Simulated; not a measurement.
# Optical spectrum of RbBr, level by level

How far do the settings move the optical read-outs of RbBr? The cell comes from an older database entry, whose edges can differ from later determinations, mostly by under a per cent.

Program: an electronic-structure code. Level of theory: DFT, PBE, plane-wave PAW, default files, scalar-relativistic, independent-particle optical response without local fields. Results are calculated unless marked as measured.

Most raw output is cut from this account.

The database entry behind the starting cell differs from later determinations by our own check (about 0.5 % short), so it need not match the best structure at ambient conditions.

### 1. Set-up

The structure is cubic, space group Fm-3m (No. 225). The conventional cell has a = 6.854 Å, b = 6.854 Å, c = 6.854 Å, α = 90.00°, β = 90.00°, γ = 90.00°. Rb has 6 Br at 3.43 Å nearest. Br has 6 Rb at 3.43 Å nearest. Farther neighbours and most contacts between anions are not listed.

Coordinates:

```cif
data_structure
_symmetry_space_group_name_H-M 'P 1'
_symmetry_Int_Tables_number 1
_cell_length_a 4.8465
_cell_length_b 4.8465
_cell_length_c 4.8465
_cell_angle_alpha 60.000
_cell_angle_beta 60.000
_cell_angle_gamma 60.000
_cell_volume 80.50
loop_
_atom_site_label
_atom_site_type_symbol
_atom_site_fract_x
_atom_site_fract_y
_atom_site_fract_z
_atom_site_occupancy
Rb1 Rb 0.00000 0.00000 0.00000 1
Br2 Br 0.50000 0.50000 0.50000 1
```

### 2. Spectrum

With the density converged, the vertical transitions are summed over the zone.

The input, input.yaml:

```yaml
crystal:
  lattice:
    - [0.0, 3.427, 3.427]
    - [3.427, 0.0, 3.427]
    - [3.427, 3.427, 0.0]
  atoms:
    - { symbol: Rb, position: [0.0, 0.0, 0.0] }
    - { symbol: Br, position: [0.5, 0.5, 0.5] }
kpoints:
  mp_grid: { grid: [6, 6, 6] }
scf:
  occupations: { method: fixed }
hamiltonian:
  xc: pbe
  pseudopotentials: { kind: paw }
output:
  optics:
    e_range: [0, 20]
    de: 0.05
    sigma: 0.1
    nscf_kmesh: { grid: [8, 8, 8] }
    bands: auto
```

On the command line:

```console
$ dft run input.yaml --threads 2 --pin off --max-ram 5120MiB --backend cpu --events-out ev --progress --plain --runs-dir out
```

The job ended after 14 s (2 threads of Arm Neoverse V2, shared host; peak memory 0.63 GiB).

Read-outs, printed or worked out from the files:

```
electronic dielectric constant ε∞, mean over x, y and z (by symmetry where fewer were run) : 2.819
absorption onset, first axis (α over 10⁴ cm⁻¹, or the direct gap if that lies higher)      : 4.365 eV
main peak of Im epsilon, first axis                                                        : 7.194 eV
least direct gap on the mesh                                                               : 4.365 eV
bands summed                                                                               : 46
spectra valid up to                                                                        : 30.74 eV
program's estimate of the k-sum error in Im epsilon                                        : 0.08 %
electrons in the f-sum                                                                     : 15.04
```

The Im ε, any direction has structure finer than the step of the table below, so its rows give means over 0.5 eV, whole bins alone (the curve runs from 0 to 20 eV). Peaks (eV: height): 7.20: 5.18, 9.20: 4.92, 14.45: 2.67, 17.60: 2.73, 19.55: 2.55.

Im ε, any direction against photon energy; means over each step:

```csv
photon energy (eV),"Im ε, any direction"
4.0,4.5e-4
4.5,0.257
5.0,0.614
5.5,0.853
6.0,1.80
6.5,2.78
7.0,4.14
7.5,3.01
8.0,1.72
8.5,2.23
9.0,4.28
9.5,3.88
10.0,2.58
10.5,1.37
11.0,0.792
11.5,0.895
12.0,0.879
12.5,0.970
13.0,0.598
13.5,0.424
14.0,1.38
14.5,2.44
15.0,1.89
15.5,1.83
16.0,1.25
16.5,0.736
17.0,1.52
17.5,2.48
18.0,2.08
18.5,1.27
19.0,1.02
19.5,1.86
```

### 3. Sum at the mesh points, 8×8×8

How good is the plain sum over mesh points?

input.yaml, as its differences from that of step 2:

```diff
@@ -21,2 +21,3 @@
     nscf_kmesh: { grid: [8, 8, 8] }
+    kdotp_interpolation: "off"
     bands: auto
```

Elapsed: 5.6 s, on 2 threads; peak memory 0.35 GiB.

This step gave:

```
centre of weight of the strongest loss peak in the window : 10.88 eV
spectra valid up to                                       : 30.75 eV
```

The sum runs over mesh points 0.20 Å⁻¹ apart with no interpolation, so peaks are partly noise of the mesh and static values carry its error.

The Im ε has structure finer than the step of the table below, so its rows give means over 1 eV, whole bins alone (the curve runs from 0 to 20 eV). Peaks (eV: height): base run 7.2: 5.18, 9.2: 4.92, 14.4: 2.67, 17.6: 2.73, 19.6: 2.55; sum at the mesh points, 8×8×8 6.3: 4.34, 7.2: 5.25, 8.7: 4.68, 9.2: 6.66, 9.9: 3.68, 17.5: 3.75, 19.5: 3.21.

The runs together. Table of Im ε by photon energy; means over each step:

```csv
photon energy (eV),base run,"sum at the mesh points, 8×8×8"
3,0,0
4,0.0300,0.0341
5,0.602,0.538
6,1.77,1.87
7,3.69,3.72
8,1.91,1.82
9,3.90,3.98
10,2.56,2.52
11,0.898,0.866
12,0.925,0.975
13,0.644,0.633
14,1.42,1.38
15,2.04,2.03
16,1.22,1.21
17,1.53,1.55
18,2.07,2.05
19,1.18,1.27
```

ε∞ stays at 2.82 and the least direct gap stays at 4.36 eV, in 39 % of the base run's time.

### 4. Spin-orbit coupling

Spin-orbit coupling splits p, d and f bands, most on heavy atoms, and doubles the states to solve for.

This step: DFT, PBE, plane-wave PAW, default files, with spin-orbit coupling, independent-particle optical response without local fields.

input.yaml, the sections that differ from step 3:

```yaml
hamiltonian:
  xc: pbe
  pseudopotentials: { kind: paw_fr }
magnetization:
  noncollinear: true
  spin_orbit: true
output:
  optics:
    e_range: [0, 15]
    de: 0.05
    sigma: 0.1
    nscf_kmesh: { grid: [8, 8, 8] }
    bands: { spectra_wanted_up_to: 15 }
# crystal, kpoints, scf: as in step 3
```

Run time: 1.7 min. Hardware: 2 threads; peak memory 1.1 GiB; 3.5 min of CPU time.

This step gave:

* electronic dielectric constant ε∞, mean over x, y and z (by symmetry where fewer were run): 2.822
* absorption onset, first axis (α over 10⁴ cm⁻¹, or the direct gap if that lies higher): 4.231 eV
* main peak of Im epsilon, first axis: 7.077 eV
* centre of weight of the strongest loss peak in the window: 10.94 eV
* least direct gap on the mesh: 4.204 eV
* bands summed: 63
* spectra valid up to: 22.70 eV
* program's estimate of the k-sum error in Im epsilon: 0.07 %
* electrons in the f-sum: 14.41

The runs together. The Im ε by photon energy; read off at these points:

```csv
photon energy (eV),base run,spin-orbit coupling
4.00,0,1.4e-4
4.50,0.283,0.302
5.00,0.618,0.613
5.50,0.840,0.852
6.00,1.85,1.85
6.50,2.78,2.80
7.00,4.00,4.38
7.10,4.68,4.57
7.20,5.18,4.12
7.50,2.56,2.53
8.00,1.61,1.63
8.50,2.01,2.35
9.00,4.08,4.31
9.10,4.61,4.52
9.20,4.92,4.36
9.50,3.87,3.67
10.00,2.57,2.62
10.50,1.38,1.51
11.00,0.761,0.786
11.50,0.897,0.883
12.00,0.837,0.866
12.50,1.06,0.986
13.00,0.570,0.618
13.50,0.377,0.438
14.00,1.34,1.53
14.50,2.63,2.52
15.00,1.82,1.96
15.50,2.00,-
16.00,1.37,-
16.50,0.642,-
17.00,1.57,-
17.50,2.62,-
17.60,2.73,-
18.00,2.10,-
18.50,1.18,-
19.00,0.984,-
19.50,2.40,-
20.00,0.858,-
```

ε∞ stays at 2.82, the least direct gap goes from 4.36 to 4.20 eV, the onset goes from 4.36 to 4.23 eV and the main peak goes from 7.19 to 7.08 eV, at 7.2 times the base run's time.

### 5. Bands for a narrow window

Transitions reach only as high as the empty bands summed, and the bands left out also lower the static response.

This step: DFT, PBE, plane-wave PAW, default files, scalar-relativistic, independent-particle optical response without local fields.

input.yaml, the sections that differ from step 4:

```yaml
hamiltonian:
  xc: pbe
  pseudopotentials: { kind: paw }
output:
  optics:
    e_range: [0, 20]
    de: 0.05
    sigma: 0.1
    nscf_kmesh: { grid: [8, 8, 8] }
    bands: { spectra_wanted_up_to: 10 }
# crystal, kpoints, scf: as in step 4
# magnetization: removed
```

It took 9.4 s on 2 threads; peak memory 0.51 GiB; 18 s of CPU time.

Numbers from this step:

- electronic dielectric constant ε∞, mean over x, y and z (by symmetry where fewer were run): 2.819
- absorption onset, first axis (α over 10⁴ cm⁻¹, or the direct gap if that lies higher): 4.365 eV
- main peak of Im epsilon, first axis: 7.194 eV
- least direct gap on the mesh: 4.365 eV
- bands summed: 23
- spectra valid up to: 16.39 eV
- program's estimate of the k-sum error in Im epsilon: 0.1 %
- electrons in the f-sum: 13.28

The runs together. Table of Im ε by photon energy; read off at these points:

```csv
photon energy (eV),base run,bands for a narrow window
4.0,0,0
5.0,0.618,0.618
6.0,1.85,1.85
7.0,4.00,4.00
7.2,5.18,5.18
8.0,1.61,1.61
9.0,4.08,4.08
9.2,4.92,4.92
10.0,2.57,2.57
11.0,0.761,-
12.0,0.837,-
13.0,0.570,-
14.0,1.34,-
14.4,2.61,-
15.0,1.82,-
16.0,1.37,-
17.0,1.57,-
17.6,2.73,-
18.0,2.10,-
19.0,0.984,-
19.6,2.40,-
20.0,0.858,-
```

ε∞ stays at 2.82, the least direct gap stays at 4.36 eV, the onset stays at 4.36 eV and the main peak stays at 7.19 eV, in 65 % of the base run's time. ε∞ holds because the program estimates the missing bands; the summed bands alone give 2.77 against 2.81.

### 6. Static response, LDA

Perturbation theory gives the static response with local fields and the functional's kernel, and it needs no empty bands.

This step: DFT, LDA, plane-wave PAW, default files, scalar-relativistic, static field response by perturbation theory with local fields.

input.yaml, the sections that differ from step 5:

```yaml
hamiltonian:
  xc: lda
  pseudopotentials: { kind: paw }
dielectric: {}
# crystal, kpoints, scf: as in step 5
# output: removed
```

Run time: 12 s. Hardware: 2 threads; peak memory 0.41 GiB.

Read-outs, printed or worked out from the files:

* electronic dielectric constant ε∞, mean over x, y and z (by symmetry where fewer were run): 2.618

ε∞ with local fields:

```
2.62 0.00 0.00
0.00 2.62 0.00
0.00 0.00 2.62
```

Diagonal elements. Born, by row:

```csv
atom,Z*xx (e),Z*yy (e),Z*zz (e)
Rb1,1.152,1.152,1.152
Br2,-1.152,-1.152,-1.152
```

The ε∞ with local fields is isotropic, 2.62.

### 7. Another setting tried

In this try the input is made faulty on purpose, to show what that does.

This step: DFT, PBE, plane-wave PAW, default files, scalar-relativistic, independent-particle optical response without local fields.

input.yaml, the sections that differ from step 6:

```yaml
scf:
  occupations: { method: fixed }
  max_iter: 60
hamiltonian:
  xc: pbe
  pseudopotentials: { kind: paw }
output:
  optics:
    e_range: [0, 20]
    de: 0.05
    sigma: 0.1
    nscf_kmesh: { grid: [8, 8, 8] }
    bands: auto
    scheme: lorentzian
# crystal, kpoints: as in step 6
# dielectric: removed
```

Elapsed: 0.01 s, on 2 threads; peak memory 0.09 GiB.

The run ended with an error.

The program's message: “Error: YAML parse error: error: line 24 column 5: unknown variant `lorentzian`, expected one of fermi_dirac, gaussian, methfessel_paxton”

The change that led to it: output.optics.scheme = "lorentzian".

The base run's input doesn't have this fault.

### 8. Cost and result

Missteps, static runs and runs along another axis are left out of this table.

Times are for 2 threads of Arm Neoverse V2, shared host. The runs compared:

```csv
no.,run,least direct gap on the mesh (eV),"electronic dielectric constant ε∞, mean over x, y and z (by symmetry where fewer were run)",time,memory (GiB)
1,spectrum,4.365,2.819,14 s,0.63
2,"sum at the mesh points, 8×8×8 (k not converged)",4.365,2.819,5.6 s,0.35
3,spin-orbit coupling,4.204,2.822,1.7 min,1.1
4,bands for a narrow window,4.365,2.819,9.4 s,0.51
```

### 9. Summary of results

```
electronic dielectric constant ε∞, mean over x, y and z (by symmetry where fewer were run) (independent particles) : 2.82
absorption onset, first axis (α over 10⁴ cm⁻¹, or the direct gap if that lies higher)                              : 4.36 eV
main peak of Im epsilon, first axis                                                                                : 7.19 eV
electronic dielectric constant ε∞, mean over x, y and z (by symmetry where fewer were run) (static response, LDA)  : 2.62
```

In words: ε∞ changes by under 1 % in “spin-orbit coupling”, “bands for a narrow window” and “sum at the mesh points, 8×8×8”. Absorption passes 10⁴ cm⁻¹ from the direct gap on, 4.36 eV, in the ultraviolet, so the visible is passed. Across the runs of step 8 the least direct gap on the mesh runs from 4.20 eV (spin-orbit coupling) to 4.36 eV (spectrum), while the wall time spans a factor of 19. In the base spectrum excitons and phonon-assisted transitions are missing, and so are local fields; PBE gaps are as a rule too small, which pulls the onset down and ε∞ up. In the base run ε includes the program's bounded estimate of what the bands above those summed add.

[Logs are printed without paths, hosts, clocks, repeated set-up lines and the standing remarks that a program may print on its own settings, such as how far it seeks lower states.]

[Hosts, paths, dates, database ids (printed as entryN), source tags and the programs' standing remarks are cut or masked in the printed files.]
